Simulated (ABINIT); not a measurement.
# A GW run on Sr2H6Ru (Fm-3m) in ABINIT, with inputs changed, part 2 of 2

A base run on Sr2H6Ru (Fm-3m), then changed inputs.

ABINIT 10.8.3; LDA and many-body steps on it, plane waves. Known limits of the many-body steps: not at the basis limit; no spin polarisation; d states lean on the start; no spin-orbit coupling; coarse k mesh.

So far. Step 3 (Base): The gap on the mesh goes from 2.09 eV to 3.26 eV, a correction of +1.17 eV. Step 4 (Broadening of the poles): Against G0W0 in ABINIT (2×2×2 mesh, 57 bands, screening to 87.1 eV, Godby-Needs plasmon pole), the gap moves by +0.000 eV.

### Step 6. Exchange cutoff

Level of this step: G0W0 on LDA, plane waves, norm-conserving pseudopotentials (ABINIT).

The input, run.abi:

```
acell 3*1.0 Angstrom
rprim 
  0.000000000000 3.800000000000 3.800000000000
  3.800000000000 0.000000000000 3.800000000000
  3.800000000000 3.800000000000 -0.000000000000
ntypat 3
znucl 38 1 44
natom 9
typat 1 1 2 2 2 2 2 2 3
xred 
  0.250000000000 0.250000000000 0.250000000000
  0.750000000000 0.750000000000 0.750000000000
  0.777000000000 0.223000000000 0.223000000000
  0.223000000000 0.777000000000 0.223000000000
  0.223000000000 0.777000000000 0.777000000000
  0.777000000000 0.223000000000 0.777000000000
  0.223000000000 0.223000000000 0.777000000000
  0.777000000000 0.777000000000 0.223000000000
  0.000000000000 0.000000000000 0.000000000000
pp_dirpath "pseudos"
pseudos "Sr.upf, H.upf, Ru.upf"
ecut 40
ngkpt 2 2 2
nshiftk 1
shiftk 0 0 0
kptopt 1
chksymbreak 0
istwfk *1
occopt 1
irdwfk 1
optdriver 4
nband 57
gwcalctyp 0
ecutsigx 12
symsigma 1
nkptgw 2
kptgw 
  0.0000000000 0.0000000000 0.0000000000
  0.5000000000 0.5000000000 0.0000000000
bdgw 
  19 23
  20 23
ecuteps 3.2
irdscr 1
ppmodel 1
indata_prefix "in"
outdata_prefix "out"
tmpdata_prefix "tmp"
```

Command:

```sh
OMP_NUM_THREADS=1 mpirun -n 4 abinit run.abi > log
```

Log:

```text
.Version 10.8.3 of ABINIT. v10.8.2 released Aug 2026.

 Symmetries : space group Fm -3 m (#225); Bravais cF (face-center cubic)
[... echo of the input left out ...]
== DATASET  1 ==================================================================
-   mpi_nproc: 4, omp_nthreads: 1 (-1 if OMP is not activated)

--- !DatasetInfo
iteration_state: {dtset: 1, }
dimensions: {natom: 9, nkpt: 3, mband: 57, nsppol: 1, nspinor: 1, nspden: 1, mpw: 8952, }
cutoff_energies: {ecut:  40.0, pawecutdg:  -1.0, }
electrons: {nelect:   4.20000000E+01, charge:   0.00000000E+00, occopt:   1.00000000E+00, tsmear:   1.00000000E-02, }

 SIGMA: Calculation of the GW corrections

 Based on a program developped by R.W. Godby, V. Olevano, G. Onida, and L. Reining.
 Incorporated in ABINIT by V. Olevano, G.-M. Rignanese, and M. Torrent.
.Using double precision arithmetic ; gwpc =  8

[... cell and pseudopotentials left out ...]
--------------------------------------------------------------------------------

 ==== K-mesh for the wavefunctions ====
 Number of points in the irreducible wedge :     3
[... list of points left out ...]
 Together with 48 symmetry operations and time-reversal symmetry
 yields     8 points in the full Brillouin Zone.

 ==== Q-mesh for screening function ====
 Number of points in the irreducible wedge :     3
[... list of points left out ...]
 Together with 48 symmetry operations and time-reversal symmetry
 yields     8 points in the full Brillouin Zone.

 vcoul_init : cutoff-mode = AUXILIARY_FUNCTION
 q-points for optical limit:   1
     1)      0.000010    0.000020    0.000030
 setmesh: FFT mesh size selected  =    45x   45x   45
          total number of points  =        91125

 Number of electrons calculated from density =   42.0000; Expected =   42.0000
[...]
number of omega for Sigma on real axis              0
 max omega for Sigma on real axis  [eV]           0.00
 zcut for avoiding poles [eV]                     0.10

 EPSILON^-1 parameters (SCR file):
 dimension of the eps^-1 matrix on file            181
 dimension of the eps^-1 matrix used               181
 number of plane-waves for wavefunctions          8873
 number of bands                                    57
 number of q-points in IBZ                           3
 number of frequencies                               2
 number of real frequencies                          1
 number of imag frequencies                          1

 matrix elements of self-energy operator (all in [eV])

 Perturbative Calculation

--- !SelfEnergy_ee
iteration_state: {dtset: 1, }
kpoint     : [   0.000,    0.000,    0.000, ]
spin       : 1
KS_gap     :    3.716
QP_gap     :    5.167
Delta_QP_KS:    1.451
data: !SigmaeeData |
     Band     E0 <VxcDFT>   SigX SigC(E0)      Z dSigC/dE  Sig(E)    E-E0       E
       19   4.731 -18.587 -21.621   4.109   0.774  -0.291 -17.754   0.833   5.564
       20   4.731 -18.587 -21.621   4.109   0.774  -0.291 -17.754   0.833   5.564
       21   4.731 -18.587 -21.621   4.109   0.774  -0.291 -17.754   0.833   5.564
[...]
--- !SelfEnergy_ee
iteration_state: {dtset: 1, }
kpoint     : [   0.500,    0.500,    0.000, ]
spin       : 1
KS_gap     :    2.154
QP_gap     :    3.219
Delta_QP_KS:    1.065
data: !SigmaeeData |
     Band     E0 <VxcDFT>   SigX SigC(E0)      Z dSigC/dE  Sig(E)    E-E0       E
[...]
22   6.824 -13.676  -8.710  -2.640   0.826  -0.211 -11.756   1.920   8.745
       23   8.111 -10.143  -4.775  -3.076   0.844  -0.185  -8.209   1.934  10.044

== END DATASET(S) ==============================================================
================================================================================

 -outvars: echo values of variables after computation  --------
           etotal      0.0000000000E+00
            nband          57
             nkpt           3
          spgroup         225
 [... the other variables as echoed above ...]

 Calculation completed.
```

Wall time 7.7 s (4 MPI ranks of Arm Neoverse N1, shared host); peak memory 0.67 GiB; 30 s of CPU time.

Numbers from this step:

```
G0W0 gap on the points computed              : 3.181 eV
starting gap on the mesh                     : 2.093 eV
k of the valence top                         : 0, 0, 0
k of the conduction bottom                   : 0.5, 0.5, 0
Z at the valence top                         : 0.774
Z at the conduction bottom                   : 0.826
least direct G0W0 gap on the computed points : 3.220 eV
```

### Step 7. Scissors in G

Changes to run.abi since step 6:

```diff
@@ -33,3 +33,3 @@
 gwcalctyp 0
-ecutsigx 12
+ecutsigx 40
 symsigma 1
@@ -45,2 +45,3 @@
 ppmodel 1
+mbpt_sciss 1.0 eV
 indata_prefix "in"
```

Log:

```text
.Version 10.8.3 of ABINIT. v10.8.2 released Aug 2026.

 Symmetries : space group Fm -3 m (#225); Bravais cF (face-center cubic)
[... echo of the input left out ...]
== DATASET  1 ==================================================================
-   mpi_nproc: 4, omp_nthreads: 1 (-1 if OMP is not activated)

--- !DatasetInfo
iteration_state: {dtset: 1, }
dimensions: {natom: 9, nkpt: 3, mband: 57, nsppol: 1, nspinor: 1, nspden: 1, mpw: 8952, }
cutoff_energies: {ecut:  40.0, pawecutdg:  -1.0, }
electrons: {nelect:   4.20000000E+01, charge:   0.00000000E+00, occopt:   1.00000000E+00, tsmear:   1.00000000E-02, }

 SIGMA: Calculation of the GW corrections

 Based on a program developped by R.W. Godby, V. Olevano, G. Onida, and L. Reining.
 Incorporated in ABINIT by V. Olevano, G.-M. Rignanese, and M. Torrent.
.Using double precision arithmetic ; gwpc =  8

[... cell and pseudopotentials left out ...]
--------------------------------------------------------------------------------

 ==== K-mesh for the wavefunctions ====
 Number of points in the irreducible wedge :     3
[... list of points left out ...]
 Together with 48 symmetry operations and time-reversal symmetry
 yields     8 points in the full Brillouin Zone.

 ==== Q-mesh for screening function ====
 Number of points in the irreducible wedge :     3
[... list of points left out ...]
 Together with 48 symmetry operations and time-reversal symmetry
 yields     8 points in the full Brillouin Zone.

 vcoul_init : cutoff-mode = AUXILIARY_FUNCTION
 q-points for optical limit:   1
     1)      0.000010    0.000020    0.000030
 setmesh: FFT mesh size selected  =    60x   60x   60
          total number of points  =       216000

 Number of electrons calculated from density =   42.0000; Expected =   42.0000
[...]
max omega for Sigma on real axis  [eV]           0.00
 zcut for avoiding poles [eV]                     0.10
 scissor energy [eV]                              1.00

 EPSILON^-1 parameters (SCR file):
 dimension of the eps^-1 matrix on file            181
 dimension of the eps^-1 matrix used               181
 number of plane-waves for wavefunctions          8873
 number of bands                                    57
 number of q-points in IBZ                           3
 number of frequencies                               2
 number of real frequencies                          1
 number of imag frequencies                          1

 matrix elements of self-energy operator (all in [eV])

 Perturbative Calculation

--- !SelfEnergy_ee
iteration_state: {dtset: 1, }
kpoint     : [   0.000,    0.000,    0.000, ]
spin       : 1
KS_gap     :    3.716
QP_gap     :    5.404
Delta_QP_KS:    1.688
data: !SigmaeeData |
     Band     E0 <VxcDFT>   SigX SigC(E0)      Z dSigC/dE  Sig(E)    E-E0       E
       19   4.731 -18.587 -21.930   4.142   0.776  -0.289 -17.967   0.620   5.351
       20   4.731 -18.587 -21.930   4.142   0.776  -0.289 -17.967   0.620   5.351
       21   4.731 -18.587 -21.930   4.142   0.776  -0.289 -17.967   0.620   5.351
[...]
--- !SelfEnergy_ee
iteration_state: {dtset: 1, }
kpoint     : [   0.500,    0.500,    0.000, ]
spin       : 1
KS_gap     :    2.154
QP_gap     :    3.413
Delta_QP_KS:    1.259
data: !SigmaeeData |
     Band     E0 <VxcDFT>   SigX SigC(E0)      Z dSigC/dE  Sig(E)    E-E0       E
[...]
22   6.824 -13.676  -8.905  -2.678   0.828  -0.208 -11.771   1.905   8.729
       23   8.111 -10.143  -4.778  -3.092   0.844  -0.184  -8.069   2.074  10.185

== END DATASET(S) ==============================================================
================================================================================

 -outvars: echo values of variables after computation  --------
           etotal      0.0000000000E+00
            nband          57
             nkpt           3
          spgroup         225
 [... the other variables as echoed above ...]

 Calculation completed.
```

Elapsed: 8.6 s, on 4 MPI ranks; peak memory 1.1 GiB; 34 s of CPU time.

Numbers from this step:

| Property | Result |
| --- | --- |
| G0W0 gap on the points computed | 3.378 eV |
| starting gap on the mesh | 2.093 eV |
| k of the valence top | 0, 0, 0 |
| k of the conduction bottom | 0.5, 0.5, 0 |
| Z at the valence top | 0.776 |
| Z at the conduction bottom | 0.828 |
| least direct G0W0 gap on the computed points | 3.413 eV |

### Step 8. More bands than the file holds

Changes to run.abi since step 7:

```diff
@@ -31,3 +31,3 @@
 optdriver 4
-nband 57
+nband 171
 gwcalctyp 0
@@ -45,3 +45,2 @@
 ppmodel 1
-mbpt_sciss 1.0 eV
 indata_prefix "in"
```

Log:

```text
.Version 10.8.3 of ABINIT. v10.8.2 released Aug 2026.

 Symmetries : space group Fm -3 m (#225); Bravais cF (face-center cubic)
================================================================================
 Values of the parameters that define the memory need of the present run
     intxc =       0    ionmov =       0      iscf =       7    lmnmax =       6
     lnmax =       6     mgfft =      60  mpssoang =       3    mqgrid =    3001
     natom =       9  nloc_mem =       1    nspden =       1   nspinor =       1
    nsppol =       1      nsym =      48    n1xccc =    2501    ntypat =       3
    occopt =       1   xclevel =       1
-    mband =         171        mffmem =           1         mkmem =           1
       mpw =        8952          nfft =      216000          nkpt =           3
================================================================================
  Rough estimation (10% accuracy) of disk space for files :
================================================================================

--------------------------------------------------------------------------------
------------- Echo of variables that govern the present computation ------------
--------------------------------------------------------------------------------
 -outvars: echo values of preprocessed input variables --------
            acell      1.8897261259E+00  1.8897261259E+00  1.8897261259E+00 Bohr

             bdgw          19      23      20      23
      chksymbreak           0
             ecut      4.00000000E+01 Hartree
          ecuteps      3.20000000E+00 Hartree
         ecutsigx      4.00000000E+01 Hartree
          ecutwfn      4.00000000E+01 Hartree
-          fftalg         312
           irdscr           1
           irdwfk           1

[...]
R(1)=  0.0000000  7.1809593  7.1809593  G(1)= -0.0696286  0.0696286  0.0696286
 R(2)=  7.1809593  0.0000000  7.1809593  G(2)=  0.0696286 -0.0696286  0.0696286
 R(3)=  7.1809593  7.1809593  0.0000000  G(3)=  0.0696286  0.0696286 -0.0696286
 Unit cell volume ucvol=  7.4058922E+02 bohr^3
 Angles (23,13,12)=  6.00000000E+01  6.00000000E+01  6.00000000E+01 degrees

--- Pseudopotential description ------------------------------------------------
- Sr Generated using ONCVPSP code by D. R. Hamann
- 38.00000  10.00000  180309                  znucl, zion, pspdat
12 -1012 2 -1 1812                            pspcod,pspxc,lmax,lloc,mmax
     nproj     2     2     2
  pspatm : epsatm=   12.22067766
         --- l  ekb(1:nproj) -->
[...]
pspatm: atomic psp has been read  and splines computed

- H Generated using ONCVPSP code by D. R. Hamann
-  1.00000   1.00000  180309                  znucl, zion, pspdat
12 -1012 1 -1 1180                            pspcod,pspxc,lmax,lloc,mmax
     nproj     2     1     0
  pspatm : epsatm=    0.35439867
         --- l  ekb(1:nproj) -->
[...]
1   -0.275071
 pspatm: atomic psp has been read  and splines computed

- Ru Generated using ONCVPSP code by D. R. Hamann
- 44.00000  16.00000  180309                  znucl, zion, pspdat
12 -1012 2 -1 1548                            pspcod,pspxc,lmax,lloc,mmax
     nproj     2     2     2
  pspatm : epsatm=   20.30498890
         --- l  ekb(1:nproj) -->
[...]
1    7.257693    1.032028
             2    1.511972    0.370111
 pspatm: atomic psp has been read  and splines computed

   1.96865492E+03                                ecore*ucvol(ha*bohr**3)
--------------------------------------------------------------------------------

--- !ERROR
message: |
    Number of bands stored WFK file is less than required.
    WFK mband: 61, self-energy nband: 171

--- !ERROR
message: |
    Number of bands stored WFK file is less than required.
    WFK mband: 61, self-energy nband: 171

--- from the log ---
Number of bands stored WFK file is less than required.
    WFK mband: 61, self-energy nband: 171
```

It took 3.7 s on 4 MPI ranks; peak memory 0.19 GiB.

The run stopped with an error after 3.7 s.

The program's words: Number of bands stored WFK file is less than required. WFK mband: 61, self-energy nband: 171

The fault put into this input: more bands than the file holds.

### Step 9. Side by side

Times are wall times on 4 MPI ranks of Arm Neoverse N1, shared host, good to a factor of about two. A run's time includes the screening step that it read.

```
                                 run   mesh  bands  screening cutoff (eV)  DFT gap (eV)  gap on the mesh (eV)  direct (eV)  ε∞ used  time
                                base  2×2×2     57                   87.1         2.093                 3.260        3.295     4.58  24 s
             broadening of the poles  2×2×2     57                   87.1         2.093                 3.260        3.295     4.58  24 s
smaller part of the screening matrix  2×2×2     57                   21.8         2.093                 3.653        3.681     4.58  23 s
                     exchange cutoff  2×2×2     57                   87.1         2.093                 3.181        3.220     4.58  23 s
                       scissors in G  2×2×2     57                   87.1         2.093                 3.378        3.413     4.58  24 s
```

### Step 10. Results

| Property | Result |
| --- | --- |
| base | 3.260 eV |
| broadening of the poles | 3.260 eV |
| smaller part of the screening matrix | 3.653 eV |
| exchange cutoff | 3.181 eV |
| scissors in G | 3.378 eV |
| known limits | not at the basis limit; no spin polarisation; d states lean on the start; no spin-orbit coupling; coarse k mesh |

**Reading.** Broadening of the poles: no change against base (keys changed: zcut). Smaller part of the screening matrix: +0.393 eV against base (keys changed: ecuteps). Exchange cutoff: −0.079 eV against base (keys changed: ecutsigx). Scissors in G: +0.118 eV against base (keys changed: mbpt_sciss). Bands and cutoff are finite, so the gap is not at the basis limit. The miss can reach some tenths of an eV and take either sign; the mesh is an error of its own. In the G0W0 runs levels were corrected at 2 k points alone, so a gap called «on the mesh» is the least over those, and an edge elsewhere would be missed. The 2×2×2 mesh is coarse for this cell, which bears on the long-range parts of exchange and screening. The runs have no spin polarisation. For a closed low-spin shell that is the natural state; where a d or f shell is open it is a constraint, and the gap is then not the crystal's own. With d states at the gap, one-shot GW leans hard on its start. The many-body steps are scalar-relativistic: spin-orbit coupling is not in them.

[Paths, hosts, dates, memory and timing lines, banners, echoed tables and standing remarks are left out of the program output.]

[Logs are printed without paths, hosts, clocks, repeated set-up lines and the standing remarks that a program may print on its own settings, such as how far it seeks lower states.]

[Runs of the session that timed out or met a known fault of the program may be left out.]

[Hosts, paths, dates, database ids (printed as entryN), source tags and the programs' standing remarks are cut or masked in the printed files.]

[G0W0 gaps are taken among the corrected bands and points alone; a level outside them can change the order at an edge.]

[Where the unnamed code stands beside ABINIT at settings called matched, ABINIT's density can come from a denser mesh and the files from another edition; pairs whose starting gaps differed by over 0.03 eV were left out, so agreement reads better than it is.]
